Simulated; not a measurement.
# Mg_Ga in GaN (P6_3mc), charge +1, part 2 of 2

Wanted: the geometry of Mg_Ga at charge +1 in GaN (P6_3mc), and the states that it brings. We take a cell of 72 host atoms with 1 Ga taken out and 1 Mg put in.

Plane-wave PAW DFT, r2SCAN; relaxation and single points of a defect supercell at fixed charge in a uniform background.

So far: Set-up; Relaxing the atoms, r2SCAN.

## (2) Relaxing the atoms, r2SCAN (continued)

Level of this step: plane-wave PAW DFT, r2SCAN; relaxation of all atoms of a defect supercell at fixed charge in a uniform background; PAW set soft_1.

The steps of the relaxation:

```
step  energy less that of the first step (eV)  largest force component (eV/Å)
   1                                   0.0000                          1.8909
   2                                  -1.4924                          1.0301
   3                                  -2.1359                          0.1322
   4                                  -2.1434                          0.0868
   5                                  -2.1448                          0.0177
   6                                  -2.1448                          0.0176
```

The atoms that moved most (Å, from the sites as typed, ahead of the random displacement, the mean shift of all atoms taken out):

```
atom      dx      dy      dz  length
 N35   0.082  -0.047  -0.037   0.101
 N43  -0.005   0.091  -0.035   0.098
 N11  -0.080  -0.041  -0.035   0.097
 N40   0.005  -0.001   0.074   0.074
Ga33   0.022  -0.013   0.000   0.026
 Ga2  -0.018   0.014  -0.001   0.023
Ga66  -0.021   0.008  -0.001   0.022
Ga13   0.019   0.001   0.008   0.021
```

The largest force component ends at 0.0176 eV/Å, within the tolerance of 0.02 eV/Å. The energy fell by 2.14 eV, counted from the randomly displaced start.

Neighbours of Mg34 at the end:

```
atom  distance (Å)
 N11         2.031
 N43         2.034
 N40         2.037
 N35         2.057
 Ga9         3.166
Ga41         3.167
Ga10         3.170
Ga42         3.171
Ga13         3.178
 Ga2         3.179
Ga45         3.180
Ga66         3.181
Ga26         3.187
Ga58         3.187
Ga33         3.193
Ga37         3.200
```

## (3) Levels and charges at this geometry

Defect states can disperse in a cell of this size, so the energy is taken again at a 2×2×2 shifted mesh, on the relaxed structure. This run also reports how far each state near the gap is spread.

The sampling is now a 2×2×2 shifted mesh.

The input, qp1.point/input.yaml:

```yaml
crystal:
  checkpoint: "../qp1.relax_smeared.run"
  host: checkpoint
total_charge: 1
basis:
  ecutwfc: 500
  xc_grid: 2
hamiltonian:
  xc: r2scan
  pseudopotentials: { kind: paw, paw: { folder: soft_1 } }
kpoints:
  mp_grid: { grid: [2, 2, 2], shift: [0.5, 0.5, 0.5] }
scf:
  occupations: { method: fermi_dirac, width: 0.01 }
  max_iter: 60
output:
  forces: true
  eigenvalues: true
  charged_corrections:
    epsilon: [5.83, 5.83, 6.02]
    static_epsilon: [10.1, 10.1, 11.19]
    defect_position: [0.444444, 0.555556, 0.499553]
  eigenstates: { localisation: true }
  populations: true
  band_densities: [{ bands: [v1, v1] }, { bands: [c1, c1] }]
  write_density: true
  write_potential: true
  volumetric_format: npy
checkpoint:
  read: "../qp1.relax_smeared.run"
  write: "../qp1.point.run"
  compress: false
  write_wavefunctions: false
  write_every: 100000
```

The run is started by

```sh
$ dft run input.yaml --threads 8 --pin off --max-ram 15073MiB --backend cpu --events-out ev --progress --plain --runs-dir out
```

Numbers of over 12 decimals in the logs are rounded to 6 here.

Output:

```text
[...]
crystal.checkpoint: the structure is that of <dir>, a `relax` run, at its step 6: its result, under r2scan at a charge of 1 e; 72 atoms read, 0 with a starting moment; crystal.structure_sha256 for this input is
[...]
Crystal: 72 atoms, lattice volume = 818.845 Å³
Basis set: ecut = 500 eV, 20899 PW (Γ), exchange–correlation on 144×144×160 points (8 copies of the dense FFT grid, shifted against one another)
Bands: 394, of which v1, the nominal top of the filled ones, is band 322 counted from 1 (321 counted from 0)
Symmetry: 1 space group operations
[...]
k-points: 4 of 8 (time reversal used)
[...]
SCF iter  10: F=-148494.117413 eV  HF=-148494.117413 eV  |F-HF|=7.25e-9  |Δ(HF+E_count)|=   1.98e-9  Δρ=1.40e-6  dr2=1.58e-8  dr2_τ=1.77e-9  ethr=1.55e-11  ⟨swp⟩=7.0  Hψ=9186  notcnv=0
SCF 1 converged in 10 iterations: F = -148494.117413 eV  dr2 = 1.58e-8
[...]
SCF converged after 10 iterations
Free energy (F): -148494.117413 eV
[...]
Internal energy: -148494.110773 eV  (E = F + TS)
E sigma→0 (E₀):  -148494.114093 eV
Entropy (-TS):   -0.006640 eV (-0.092 meV/atom)
Fermi energy:    9.165714 eV
[...]
--- Forces (eV/Å), atoms counted from 1 ---
  atom   1  Ga     0.01335728     0.05185391     0.00583683
  atom   2  Ga     0.18431214    -0.06976154     0.01456290
  [... 8 atoms left out ...]
  atom  11  N     -0.08969130     0.02941599     0.03780926
  [... 1 atom left out ...]
  atom  13  Ga    -0.10024946     0.10065938    -0.03123033
  [... 12 atoms left out ...]
  atom  26  Ga     0.21494171     0.08351140    -0.12642864
  [... 7 atoms left out ...]
  atom  34  Mg     0.23219118    -0.11015459    -0.07890869
  atom  35  N     -0.14386147     0.07117938     0.05790676
  [... 4 atoms left out ...]
  atom  40  N      0.04612853    -0.03912054     0.11349991
  [... 2 atoms left out ...]
  atom  43  N     -0.06364703     0.03402300     0.02136017
  [... 1 atom left out ...]
  atom  45  Ga    -0.14153313     0.04052702    -0.03531543
  [... 12 atoms left out ...]
  atom  58  Ga     0.05099066    -0.21083647    -0.12558355
  [... 7 atoms left out ...]
  atom  66  Ga     0.14828952    -0.12656261     0.01358348
  [... 6 atoms left out ...]
  max |Σ_I F_I| component: 8.12e-3 eV/Å
[...]
F Makov-Payne    = n/a  (the rows are of the electrons' constant alone; dft place-levels tells what screens the charge)
[...]
--- Band table (eV) ---
[...]
[... further k-points left out ...]
--- Löwdin populations: 72 sites ---
  site symbol       q [e]
     0     Ga     12.1383
     1     Ga     12.1600
  [... 8 atoms left out ...]
    10      N      5.9550
  [... 1 atom left out ...]
    12     Ga     12.1614
  [... 12 atoms left out ...]
    25     Ga     12.1609
  [... 7 atoms left out ...]
    33     Mg      8.3672
    34      N      5.9512
  [... 4 atoms left out ...]
    39      N      5.9659
  [... 2 atoms left out ...]
    42      N      5.9537
  [... 1 atom left out ...]
    44     Ga     12.1612
  [... 12 atoms left out ...]
    57     Ga     12.1607
  [... 7 atoms left out ...]
    65     Ga     12.1598
  [... 6 atoms left out ...]
  spilling = 0.001809 (of n_electrons = 644.000000)
--- Band densities, each state counted as filled ---
  window                                       electrons  max residual (eV)  cut levels
  bands: [v1, v1]                               2.000000             3.2e-8           0
  bands: [c1, c1]                               2.000000             1.3e-5           0
```

Wall time 2.6 min (8 threads of Arm Neoverse V1, shared host); peak memory 7.3 GiB.

Under r2SCAN at a 2×2×2 shifted mesh the largest force component on this structure is 0.23 eV/Å, so it isn't at rest in these settings.

States next to the filling edge at the first k-point, on the run's own zero (eigenstates.tsv). The participation number counts the atoms that a state is spread over, of 72; bands count from 0.

```
spin  band  energy (eV)  occupation  participation  largest share on  share
both   317        8.729        2.00           41.3               N35   0.05
both   318        8.773        2.00           46.0               N44   0.04
both   319        8.836        2.00           35.0               N11   0.08
both   320        8.880        2.00           38.1               N35   0.07
both   321        9.053        2.00           34.4               N40   0.10
both   322        9.144        1.79           23.5               N35   0.14
both   323       13.267        0.00           68.7               N24   0.02
both   324       14.045        0.00           60.0               N31   0.02
both   325       14.093        0.00           59.7               N36   0.03
both   326       14.351        0.00           68.1              Ga53   0.02
both   327       14.373        0.00           62.4               Ga6   0.02
```

Valence electrons by atom (Löwdin), nearest atoms first, with the excess over far atoms of the same element, which can also hold differences between inequivalent host sites (the log counts sites from 0):

```
atom  distance from the centre (Å)  electrons  excess
Mg34                          0.02      8.367       -
 N40                          2.03      5.966   0.167
 N35                          2.04      5.951   0.153
 N43                          2.04      5.954   0.155
 N11                          2.05      5.955   0.157
Ga58                          3.17     12.161   0.023
Ga26                          3.17     12.161   0.024
Ga45                          3.18     12.161   0.024
```

Electrostatic potential energy in the ac plane at fractional y = 0.556, through the centre, with atoms of Ga and N and Mg within 0.45 Å of it. With pseudopotentials it is smooth inside the atoms' cores, unlike the true potential.

Ten even steps from '_' (-37 eV) to '@' (38 eV), each cell a mean:
```
++**@@@@##++++****++**@@@@##++++****++**@@@@##++++****
**++++++++++********++++++++++********++++++++++******
****++++**************++++**************++++**********
******************************************************
************++++++************++++++************++++++
++**++++****++++++++**++==++**++++++++**++++****++++++
++==..__::++++++++++==..__::++++++++++==..__::++++++++
**--____..++********==____..++********==____..++******
**++--::==************==--++**********++--::==********
**++++++++************++++************++++++++********
++++**##**++********==::..--++******++++####**++******
++**@@@@%%++++****++::______==******++**@@@@%%++++****
++**%%@@##++******++::____..==******++**@@@@##++******
**++++++++++********++==--==**********++++++++++******
******++**********************************++**********
******************************************************
************++++++**************++++************++++++
++**++++****++++++++**++++****++++++++**++++****++++++
++==..__::++++++++++==..__::++++++++++==..__::++++++++
**--____..++********==____..++********==____..++******
**++--::==**********++--::==**********++--::==********
**++++++++**********++++++++**********++++++++********
++++**##**++******++++**##**++******++++**##**++******
++**@@@@%%++++****++**@@@@%%++++****++**@@@@%%++++****
```
Columns run along a (9.5 Å; values clipped at the 3rd and 97th percentile), rows up along c (10.4 Å). Atoms in or near the plane, at fractional coordinates: Ga at (0.11, 0.50), N at (0.11, 0.19), Ga at (0.11, 0.00), N at (0.11, 0.69), Mg at (0.44, 0.50), N at (0.44, 0.19), Ga at (0.44, 0.00), N at (0.44, 0.70), Ga at (0.78, 0.50), N at (0.78, 0.19), Ga at (0.78, 0.00), N at (0.78, 0.69).

Valence density in the ac plane at fractional y = 0.556, through the centre, with atoms of Ga and N and Mg within 0.45 Å of it. It is the smooth field of the valence electrons, not physical close to the nuclei.

Values in e/Å³, 13 rows by 16 columns, each cell a mean:
```
 1  6  5  0  0  0  3  8  1  0  0  1  8  2  0  0
 0  0  0  0  0  0  0  0  0  0  0  0  0  0  0  0
 0  0  0  0  0  0  0  0  0  0  0  0  0  0  0  0
 1  2  2  1  0  0  2  3  1  0  0  1  3  2  0  0
 0  2  2  0  0  0  1  2  1  0  0  1  2  1  0  0
 0  2  2  0  0  0  1  2  0  0  0  1  3  1  0  0
 1 16 12  1  0  0  6 16  1  0  0  2 22  4  0  0
 0  1  1  0  0  0  0  0  0  0  0  0  1  0  0  0
 0  0  0  0  0  0  0  0  0  0  0  0  0  0  0  0
 0  1  1  0  0  0  1  1  0  0  0  1  1  1  0  0
 1  3  3  1  0  0  2  3  1  0  0  1  3  2  0  0
 0  1  1  0  0  0  1  1  0  0  0  0  1  1  0  0
 1 12  9  0  0  0  5 15  1  0  0  2 17  3  0  0
```
Columns run along a (9.5 Å), rows up along c (10.4 Å). Atoms in or near the plane, at fractional coordinates: Ga at (0.11, 0.50), N at (0.11, 0.19), Ga at (0.11, 0.00), N at (0.11, 0.69), Mg at (0.44, 0.50), N at (0.44, 0.19), Ga at (0.44, 0.00), N at (0.44, 0.70), Ga at (0.78, 0.50), N at (0.78, 0.19), Ga at (0.78, 0.00), N at (0.78, 0.69).

From the caveats of place-levels on the r2SCAN run of this state at a 2×2×2 shifted mesh, each cut to its opening words:

- charge +1: it parts from the run at its places by a charge that spreads by about 3.3 Å along one vector (1.4 Å or more is wide), by its potential at epsilon [5.83, 5.83, [...]
- charge +1: a band-filling correction moves a carrier to the host's band edge, which changes its energy by -0.218 eV
- charge +1: the host's ions (past the first shell or, of a walk that freed a part, those that it held) aren't shown at rest: they stand up to 0.027 Å off their sites, 0.16 [...]

## (4) Results

```json
{
  "charge": "+1",
  "total moment": "none, the run has no spin polarisation",
  "energy gained in the first finished relaxation of this state as set up": "2.14 eV, from the randomly displaced start",
  "largest displacement from the ideal sites": "0.10 Å",
  "neighbours of Mg34": "N 2.03, N 2.03, N 2.04, N 2.06, Ga 3.17, Ga 3.17, Ga 3.17, Ga 3.17, Ga 3.18, Ga 3.18, Ga 3.18, Ga 3.18, Ga 3.19, Ga 3.19 Å",
  "move of Mg34 off its site": "0.02 Å",
  "states at the filling edge": "filled in part"
}
```

**Reading.** At charge +1 the cell relaxes by 2.14 eV from its start (a figure that depends in part on that start) in its first finished relaxation; after the last one (r2SCAN) atoms stand up to 0.10 Å from the ideal sites. place-levels (r2SCAN) holds charge +1 at 0 μB (lowest) and 2 μB (0.07 eV over the lowest), and puts (+1/0) at 0.00 eV (with band filling) above the valence top, with a gap of 2.35 eV. The energy fell by 2.145 eV from the randomly displaced start; against the sites as typed, N35 ends farthest off, by 0.10 Å, once the mean shift is taken out. Against a neutral run at the same places, place-levels reads the difference in charge as wide (3.30 Å where it is widest against the cell, wide from 1.43 Å); the carrier so read can be that of either run. Under r2SCAN at a 2×2×2 shifted mesh, some levels at the filling edge are filled in part, under a smearing of 0.01 eV. Under r2SCAN at a 2×2×2 shifted mesh, the place-levels run that reads this state adds a band-filling term of -0.22 eV, which it does where it finds carriers beyond a band edge of the host. Fixed occupations did not converge here, and a width of 0.01 eV did. Keep in mind: r2SCAN makes the gap too small and tends to spread out bound carriers; force components of up to 0.23 eV/Å remain in a run at the final settings.

[Logs are printed without paths, hosts, clocks, repeated set-up lines and the standing remarks that a program may print on its own settings, such as how far it seeks lower states.]

[Hosts, paths, dates, database ids (printed as entryN), source tags and the programs' standing remarks are cut or masked in the printed files.]

[A defect's name tells the site on which it was built; relaxed atoms can leave that site.]

[For some hosts the program warned that the k-mesh of the response run may be too coarse for force constants and the static dielectric constant; such warnings are not shown here.]
